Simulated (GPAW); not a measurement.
Entries from a set of simulations; values are calculated unless marked as measured.

```xyz
16
Lattice="-7.050 0.000 0.000 3.525 -6.105 0.000 3.525 -2.035 6.621" Properties=species:S:1:pos:R:3 pbc="T T T" subject="N on a P site in GeP3: the N K absorption edge" method="X-ray absorption from dipole matrix elements to empty bands, plane-wave PAW PBE (and 2 further levels or steps)" program="GPAW 26.7.0" settings_of_one_run="absorber element N, edge K, core hole XCH, cutoff 450 eV, 3×3×3 k-mesh, smearing width 0.1 eV, charge keyword -1 e, hole distance 7.05 Å, k mesh spectrum 4×4×4, empty bands 134, core width tabulated 0.1163 eV" cost="7 runs, 19 min in all on 4 MPI ranks of Arm Neoverse V2, shared host (the runs of this entry)" notes="The mesh is coarse (0.27 Å⁻¹ between points), so small maxima may be mesh ripples." absorber_and_edge="N K, atom 5 of the ground-state input (counted from 1)" surroundings="2 P at 1.77 Å and 1 Ge at 2.21 Å (distorted pyramidal; the defect atom itself)" highest_intensity_below_16_ev="2.0 eV above the zero, height 2.07" photon_energy_of_the_zero_with_the_added_terms="398.2 eV (raw 406.0 eV; uncertain by a few eV)"
Ge    0.000   -4.072    0.732
Ge   -3.525   -2.023    4.027
Ge    3.525   -6.211    2.609
Ge    0.000   -4.146    5.946
N     0.000   -2.187    3.364
P    -3.525   -4.195    0.611
P    -1.655   -4.984    3.890
P    -1.685   -0.988    0.583
P     1.655   -4.984    3.890
P    -5.365   -0.988    0.583
P     1.673   -7.184    6.109
P     1.463   -3.001    2.797
P     3.525   -3.982    6.103
P     0.000   -5.995    2.823
P     5.377   -7.184    6.109
P    -1.463   -3.001    2.797
```

[Logs are printed without paths, hosts, clocks, repeated set-up lines and the standing remarks that a program may print on its own settings, such as how far it seeks lower states.]

[Hosts, paths, dates, database ids (printed as entryN), source tags and the programs' standing remarks are cut or masked in the printed files.]

[Lists of maxima count a maximum above −3 eV only where it reaches 4 % of the highest in the window and stands out from its surroundings by 2 % of it (1.5 % where it reaches 55 %); shoulders and weaker maxima are passed over, and of the rest the first, up to two pre-edge ones and the few strongest are named.]
